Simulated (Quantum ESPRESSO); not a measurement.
# Band extrema and thermoelectric coefficients of SrCl2, part 2 of 5

Wanted: the gap, valleys, effective masses and constant-relaxation-time transport of SrCl2.

Quantum ESPRESSO 7.5; DFT LDA, scalar-relativistic, plane waves, GBRV ultrasoft pseudopotentials.

So far, gap on the ground-state mesh (eV): step 2 (a first look on a coarse mesh) 4.88.

### 3. Relaxation

Gaps and masses hang on the geometry, which is therefore relaxed at this level first.

relax.in reads:

```
 &control
    calculation='vc-relax',
    prefix='x',
    outdir='./tmp',
    pseudo_dir='./pseudo',
    tprnfor=.true.,
    tstress=.true.,
    forc_conv_thr=2.0d-05,
    etot_conv_thr=1.0d-07,
    nstep=40,
 /
 &system
    ibrav=0,
    nat=3,
    ntyp=2,
    ecutwfc=40.0,
    ecutrho=240.0,
    occupations='fixed',
    nbnd=14,
 /
 &electrons
    conv_thr=1.0d-11,
    mixing_beta=0.7,
    electron_maxstep=100,
 /
 &ions
 /
 &cell
    press_conv_thr=0.1,
 /
ATOMIC_SPECIES
 Sr     87.6200  Sr.upf
 Cl     35.4500  Cl.upf
CELL_PARAMETERS angstrom
     0.000000000    3.488350000    3.488350000
     3.488350000    0.000000000    3.488350000
     3.488350000    3.488350000    0.000000000
ATOMIC_POSITIONS crystal
 Sr     0.000000000   0.000000000   0.000000000
 Cl     0.250000000   0.250000000   0.250000000
 Cl     0.750000000   0.750000000   0.750000000
K_POINTS automatic
 6 6 6 0 0 0
```

On the command line:

```sh
> OMP_NUM_THREADS=1 mpirun -n 4 pw.x -nk 4 -in relax.in > relax.out
```

What it wrote:

```text
[banner, memory and clock lines left out]
Program PWSCF v.7.5

     Message from routine setup:
     using ibrav=0 with symmetry is DISCOURAGED, use correct ibrav instead

     G-vector sticks info

     bravais-lattice index     =            0
     lattice parameter (alat)  =       9.3225  a.u.
     unit-cell volume          =     572.9105 (a.u.)^3
     number of atoms/cell      =            3
     number of atomic types    =            2
     number of electrons       =        24.00
     number of Kohn-Sham states=           14
     kinetic-energy cutoff     =      40.0000  Ry
     charge density cutoff     =     240.0000  Ry
     scf convergence threshold =      1.0E-11
     mixing beta               =       0.7000
     number of iterations used =            8  plain     mixing
     energy convergence thresh.=      1.0E-07
     force convergence thresh. =      2.0E-05
     press convergence thresh. =      1.0E-01
     Exchange-correlation=  SLA  PZ   NOGX NOGC
                           (   1   1   0   0   0   0   0)
     nstep                     =           40

     celldm(1)=   9.322533  celldm(2)=   0.000000  celldm(3)=   0.000000
     celldm(4)=   0.000000  celldm(5)=   0.000000  celldm(6)=   0.000000

     crystal axes: (cart. coord. in units of alat)
               a(1) = (   0.000000   0.707107   0.707107 )
               a(2) = (   0.707107   0.000000   0.707107 )
               a(3) = (   0.707107   0.707107   0.000000 )

     reciprocal axes: (cart. coord. in units 2 pi/alat)
               b(1) = ( -0.707107  0.707107  0.707107 )
               b(2) = (  0.707107 -0.707107  0.707107 )
               b(3) = (  0.707107  0.707107 -0.707107 )

     PseudoPot. # 1 for Sr read from file:
     ./pseudo/Sr.upf
     Pseudo is Ultrasoft + core correction, Zval = 10.0
     Using radial grid of  883 points,  6 beta functions with:
                l(1) =   0
                l(2) =   0
                l(3) =   1
                l(4) =   1
                l(5) =   2
                l(6) =   2
     Q(r) pseudized with  6 coefficients,  rinner =    1.400   1.400   1.400
                                                       1.400   1.400

     PseudoPot. # 2 for Cl read from file:
     ./pseudo/Cl.upf
     Pseudo is Ultrasoft + core correction, Zval =  7.0
     Using radial grid of  909 points,  6 beta functions with:
                l(1) =   0
                l(2) =   0
                l(3) =   1
                l(4) =   1
                l(5) =   2
                l(6) =   2
     Q(r) pseudized with  8 coefficients,  rinner =    1.300   1.300   1.300
                                                       1.300   1.300

     atomic species   valence    mass     pseudopotential
     Sr               10.00    87.62000     Sr( 1.00)
     Cl                7.00    35.45000     Cl( 1.00)

     48 Sym. Ops., with inversion, found

   Cartesian axes

     site n.     atom                  positions (alat units)
         1        Sr     tau(   1) = (   0.0000000   0.0000000   0.0000000  )
         2        Cl     tau(   2) = (   0.3535534   0.3535534   0.3535534  )
         3        Cl     tau(   3) = (   1.0606602   1.0606602   1.0606602  )

     number of k points=    16
                       cart. coord. in units 2pi/alat
        k(    1) = (   0.0000000   0.0000000   0.0000000), wk =   0.0092593
        k(    2) = (   0.1178511   0.1178511  -0.1178511), wk =   0.0740741
        k(    3) = (   0.2357023   0.2357023  -0.2357023), wk =   0.0740741
        k(    4) = (  -0.3535534  -0.3535534   0.3535534), wk =   0.0370370
        k(    5) = (   0.2357023   0.0000000  -0.0000000), wk =   0.0555556
        k(    6) = (   0.3535534   0.1178511  -0.1178511), wk =   0.2222222
        k(    7) = (  -0.2357023  -0.4714045   0.4714045), wk =   0.2222222
        k(    8) = (  -0.1178511  -0.3535534   0.3535534), wk =   0.2222222
        k(    9) = (   0.0000000  -0.2357023   0.2357023), wk =   0.1111111
        k(   10) = (   0.4714045   0.0000000  -0.0000000), wk =   0.0555556
        k(   11) = (  -0.1178511  -0.5892557   0.5892557), wk =   0.2222222
        k(   12) = (  -0.0000000  -0.4714045   0.4714045), wk =   0.1111111
        k(   13) = (  -0.7071068   0.0000000   0.0000000), wk =   0.0277778
        k(   14) = (  -0.2357023  -0.4714045   0.7071068), wk =   0.2222222
        k(   15) = (  -0.1178511  -0.3535534   0.5892557), wk =   0.2222222
        k(   16) = (  -0.7071068   0.2357023   0.0000000), wk =   0.1111111

     Dense  grid:    35845 G-vectors     FFT dimensions: (  45,  45,  45)

     Smooth grid:    19603 G-vectors     FFT dimensions: (  40,  40,  40)

     Check: negative core charge=   -0.000003

     Initial potential from superposition of free atoms

     starting charge      23.9729, renormalised to      24.0000

     negative rho (up, down):  9.187E-02 0.000E+00
     Starting wfcs are   21 randomized atomic wfcs

     per-process dynamical memory:    52.6 Mb

     Self-consistent Calculation

     iteration #  1     ecut=    40.00 Ry     beta= 0.70
     Davidson diagonalization with overlap
     ethr =  1.00E-02,  avg # of iterations =  3.2

     Threshold (ethr) on eigenvalues was too large:
     Diagonalizing with lowered threshold

     Davidson diagonalization with overlap
     ethr =  5.58E-04,  avg # of iterations =  1.3

     negative rho (up, down):  9.329E-02 0.000E+00

     total energy              =    -137.29722367 Ry
     estimated scf accuracy    <       0.12655945 Ry

     iteration #  2     ecut=    40.00 Ry     beta= 0.70
     Davidson diagonalization with overlap
     ethr =  5.27E-04,  avg # of iterations =  3.1

     negative rho (up, down):  9.302E-02 0.000E+00

     total energy              =    -137.33642451 Ry
     estimated scf accuracy    <       0.03355192 Ry

     iteration #  3     ecut=    40.00 Ry     beta= 0.70
     Davidson diagonalization with overlap
     ethr =  1.40E-04,  avg # of iterations =  2.0

     negative rho (up, down):  9.322E-02 0.000E+00

     total energy              =    -137.34206415 Ry
     estimated scf accuracy    <       0.00062265 Ry

     iteration #  4     ecut=    40.00 Ry     beta= 0.70
     Davidson diagonalization with overlap
     ethr =  2.59E-06,  avg # of iterations =  7.4

     negative rho (up, down):  9.318E-02 0.000E+00

     total energy              =    -137.34226667 Ry
     estimated scf accuracy    <       0.00016021 Ry

     iteration #  5     ecut=    40.00 Ry     beta= 0.70
     Davidson diagonalization with overlap
     ethr =  6.68E-07,  avg # of iterations =  2.0

     negative rho (up, down):  9.316E-02 0.000E+00

[...]
l(1) =   0
                l(2) =   0
                l(3) =   1
                l(4) =   1
                l(5) =   2
                l(6) =   2
     Q(r) pseudized with  8 coefficients,  rinner =    1.300   1.300   1.300
                                                       1.300   1.300

     atomic species   valence    mass     pseudopotential
     Sr               10.00    87.62000     Sr( 1.00)
     Cl                7.00    35.45000     Cl( 1.00)

     48 Sym. Ops., with inversion, found

   Cartesian axes

     site n.     atom                  positions (alat units)
         1        Sr     tau(   1) = (  -0.0000000  -0.0000000   0.0000000  )
         2        Cl     tau(   2) = (   0.3445455   0.3445455   0.3445455  )
         3        Cl     tau(   3) = (   1.0336365   1.0336365   1.0336365  )

     number of k points=    16
                       cart. coord. in units 2pi/alat
[...]
k(    9) = (   0.0000000  -0.2418645   0.2418645), wk =   0.1111111
        k(   10) = (   0.4837290   0.0000000  -0.0000000), wk =   0.0555556
        k(   11) = (  -0.1209323  -0.6046613   0.6046613), wk =   0.2222222
        k(   12) = (  -0.0000000  -0.4837290   0.4837290), wk =   0.1111111
        k(   13) = (  -0.7255935   0.0000000  -0.0000000), wk =   0.0277778
        k(   14) = (  -0.2418645  -0.4837290   0.7255935), wk =   0.2222222
        k(   15) = (  -0.1209323  -0.3627968   0.6046613), wk =   0.2222222
        k(   16) = (  -0.7255935   0.2418645   0.0000000), wk =   0.1111111

     Dense  grid:    33319 G-vectors     FFT dimensions: (  45,  45,  45)

     Smooth grid:    18149 G-vectors     FFT dimensions: (  40,  40,  40)

     Check: negative core charge=   -0.000003

     Initial potential from superposition of free atoms

     starting charge      23.9729, renormalised to      24.0000

[...]
Starting wfcs are   21 randomized atomic wfcs

     per-process dynamical memory:    55.0 Mb

     Self-consistent Calculation

[...]
total energy              =    -137.34668771 Ry
[...]
iteration #  6     ecut=    40.00 Ry     beta= 0.70
     Davidson diagonalization with overlap
     ethr =  2.45E-08,  avg # of iterations =  3.4

[...]
total energy              =    -137.34669073 Ry
     estimated scf accuracy    <       0.00000169 Ry

     iteration #  7     ecut=    40.00 Ry     beta= 0.70
     Davidson diagonalization with overlap
     ethr =  7.03E-09,  avg # of iterations =  2.0

[...]
total energy              =    -137.34669084 Ry
     estimated scf accuracy    <       0.00000014 Ry

     iteration #  8     ecut=    40.00 Ry     beta= 0.70
     Davidson diagonalization with overlap
     ethr =  5.72E-10,  avg # of iterations =  3.9

     negative rho (up, down):  9.375E-02 0.000E+00

     total energy              =    -137.34669092 Ry
     estimated scf accuracy    <       0.00000005 Ry

     iteration #  9     ecut=    40.00 Ry     beta= 0.70
     Davidson diagonalization with overlap
     ethr =  1.95E-10,  avg # of iterations =  2.7

     negative rho (up, down):  9.375E-02 0.000E+00

     total energy              =    -137.34669093 Ry
     estimated scf accuracy    <          2.4E-10 Ry

     iteration # 10     ecut=    40.00 Ry     beta= 0.70
     Davidson diagonalization with overlap
     ethr =  9.80E-13,  avg # of iterations =  7.1

     negative rho (up, down):  9.375E-02 0.000E+00

     total energy              =    -137.34669094 Ry
     estimated scf accuracy    <          8.9E-10 Ry

     iteration # 11     ecut=    40.00 Ry     beta= 0.70
     Davidson diagonalization with overlap
     ethr =  9.80E-13,  avg # of iterations =  3.1

     negative rho (up, down):  9.375E-02 0.000E+00

     total energy              =    -137.34669094 Ry
     estimated scf accuracy    <          1.2E-12 Ry

     iteration # 12     ecut=    40.00 Ry     beta= 0.70
     Davidson diagonalization with overlap
     ethr =  1.00E-13,  avg # of iterations =  1.9

     negative rho (up, down):  9.375E-02 0.000E+00

     total energy              =    -137.34669094 Ry
     estimated scf accuracy    <          6.8E-13 Ry

     iteration # 13     ecut=    40.00 Ry     beta= 0.70
     Davidson diagonalization with overlap
     ethr =  1.00E-13,  avg # of iterations =  1.0

     negative rho (up, down):  9.375E-02 0.000E+00

     End of self-consistent calculation

          k = 0.0000 0.0000 0.0000 (  2229 PWs)   bands (ev):

[...]
k = 0.1209 0.1209-0.1209 (  2244 PWs)   bands (ev):

[...]
k = 0.2419 0.2419-0.2419 (  2247 PWs)   bands (ev):

[...]
k =-0.3628-0.3628 0.3628 (  2276 PWs)   bands (ev):

[...]
k = 0.2419 0.0000-0.0000 (  2249 PWs)   bands (ev):

[...]
k = 0.3628 0.1209-0.1209 (  2266 PWs)   bands (ev):

[...]
k =-0.2419-0.4837 0.4837 (  2261 PWs)   bands (ev):

[...]
k =-0.1209-0.3628 0.3628 (  2278 PWs)   bands (ev):

[...]
k = 0.0000-0.2419 0.2419 (  2263 PWs)   bands (ev):

   -28.7963 -11.1733 -10.9335 -10.8804  -9.3029  -8.9040   1.2811   1.6301
[...]
k = 0.4837 0.0000-0.0000 (  2269 PWs)   bands (ev):

   -28.7940 -11.3506 -10.9104 -10.9104  -9.0558  -8.9472   1.0694   1.4671
[...]
k =-0.1209-0.6047 0.6047 (  2268 PWs)   bands (ev):

   -28.7926 -11.3760 -10.9974 -10.9159  -9.0670  -8.7974   0.7616   1.5271
[...]
k =-0.0000-0.4837 0.4837 (  2285 PWs)   bands (ev):

   -28.7926 -11.2435 -11.1637 -10.9070  -8.9936  -8.8464   0.9168   1.5168
     1.8798   2.6032   2.9601   3.4792   9.4893  10.8733

          k =-0.7256 0.0000-0.0000 (  2272 PWs)   bands (ev):

   -28.7921 -11.4498 -10.9236 -10.9236  -9.1454  -8.7024   0.5086   1.5865
     1.5865   3.2162   3.2162   3.6928   8.7934  10.7221

          k =-0.2419-0.4837 0.7256 (  2268 PWs)   bands (ev):

   -28.7935 -11.2934 -11.0316 -10.9057  -8.9759  -8.9625   1.2296   1.2962
     1.8392   2.6964   2.9012   3.3463   9.5189  10.4077

          k =-0.1209-0.3628 0.6047 (  2260 PWs)   bands (ev):

   -28.7926 -11.2545 -11.1470 -10.9131  -8.9917  -8.8480   1.0487   1.2311
     2.1855   2.3514   3.2211   3.3156   9.6303  10.5071

          k =-0.7256 0.2419 0.0000 (  2266 PWs)   bands (ev):

   -28.7921 -11.3383 -11.0801 -10.9242  -9.0092  -8.7926   0.7210   1.3085
     1.9325   2.7346   3.2851   3.6095   9.3187  10.7776

     highest occupied, lowest unoccupied level (ev):     3.6928    8.7934

!    total energy              =    -137.34669094 Ry
     estimated scf accuracy    <          1.4E-14 Ry

     The total energy is the sum of the following terms:
     one-electron contribution =     -25.73562804 Ry
     hartree contribution      =      22.01965309 Ry
     xc contribution           =     -37.18579229 Ry
     ewald contribution        =     -96.44492370 Ry

     convergence has been achieved in  13 iterations

     negative rho (up, down):  9.375E-02 0.000E+00

     Forces acting on atoms (cartesian axes, Ry/au):

     atom    1 type  1   force =     0.00000000    0.00000000    0.00000000
     atom    2 type  2   force =     0.00000000    0.00000000    0.00000000
     atom    3 type  2   force =    -0.00000000   -0.00000000    0.00000000

     Total force =     0.000000     Total SCF correction =     0.000000

     Computing stress (Cartesian axis) and pressure

     negative rho (up, down):  9.375E-02 0.000E+00
          total   stress  (Ry/bohr**3)                   (kbar)     P=       -0.05
  -0.00000032   0.00000000   0.00000000           -0.05        0.00        0.00
   0.00000000  -0.00000032  -0.00000000            0.00       -0.05       -0.00
  -0.00000000  -0.00000000  -0.00000032           -0.00       -0.00       -0.05

     XML data file, charge density, pseudopotentials, collected wavefunctions
```

The job ended after 49 s (4 MPI ranks of Arm Neoverse N1, shared host; peak memory 0.09 GiB).

Relaxation path:

```tsv
step	energy less that of the first step (eV)	largest force (eV/Å)	volume (Å³)
1	0.0000	0.0000	84.90
2	-0.0204	0.0000	83.66
3	-0.0434	0.0000	81.82
4	-0.0599	0.0000	79.12
5	-0.0604	0.0000	78.53
6	-0.0604	0.0000	78.57
7	-0.0604	0.0000	78.57
8	-0.0599	0.0000	78.57
```

```tsv
conventional cell, symmetrised	before	after	change
a (Å)	6.977	6.799	-2.5 %
b (Å)	6.977	6.799	-2.5 %
c (Å)	6.977	6.799	-2.5 %
volume (Å³/atom)	28.30	26.19	-7.5 %
```

Final coordinates:

```cif
data_structure
_symmetry_space_group_name_H-M 'P 1'
_symmetry_Int_Tables_number 1
_cell_length_a 4.8076
_cell_length_b 4.8076
_cell_length_c 4.8076
_cell_angle_alpha 60.000
_cell_angle_beta 60.000
_cell_angle_gamma 60.000
_cell_volume 78.57
loop_
_atom_site_label
_atom_site_type_symbol
_atom_site_fract_x
_atom_site_fract_y
_atom_site_fract_z
_atom_site_occupancy
Sr1 Sr 0.00000 0.00000 0.00000 1
Cl2 Cl 0.25000 0.25000 0.25000 1
Cl3 Cl 0.75000 0.75000 0.75000 1
```

Numbers from this step:

```yaml
free_energy: -1868.6969 eV
energy_per_atom: -622.8990 eV
volume_per_atom: 26.19 Å³
pressure: -0.005 GPa
gap_on_the_ground_state_mesh: 5.101 eV
```

The cell shrank by 7.5 % in volume.

[end of part 2 of 5]

[Launcher and loader lines and one remark on files are left out of these logs.]

[Logs are printed without paths, hosts, clocks, repeated set-up lines and the standing remarks that a program may print on its own settings, such as how far it seeks lower states.]

[Hosts, paths, dates, database ids (printed as entryN), source tags and the programs' standing remarks are cut or masked in the printed files.]
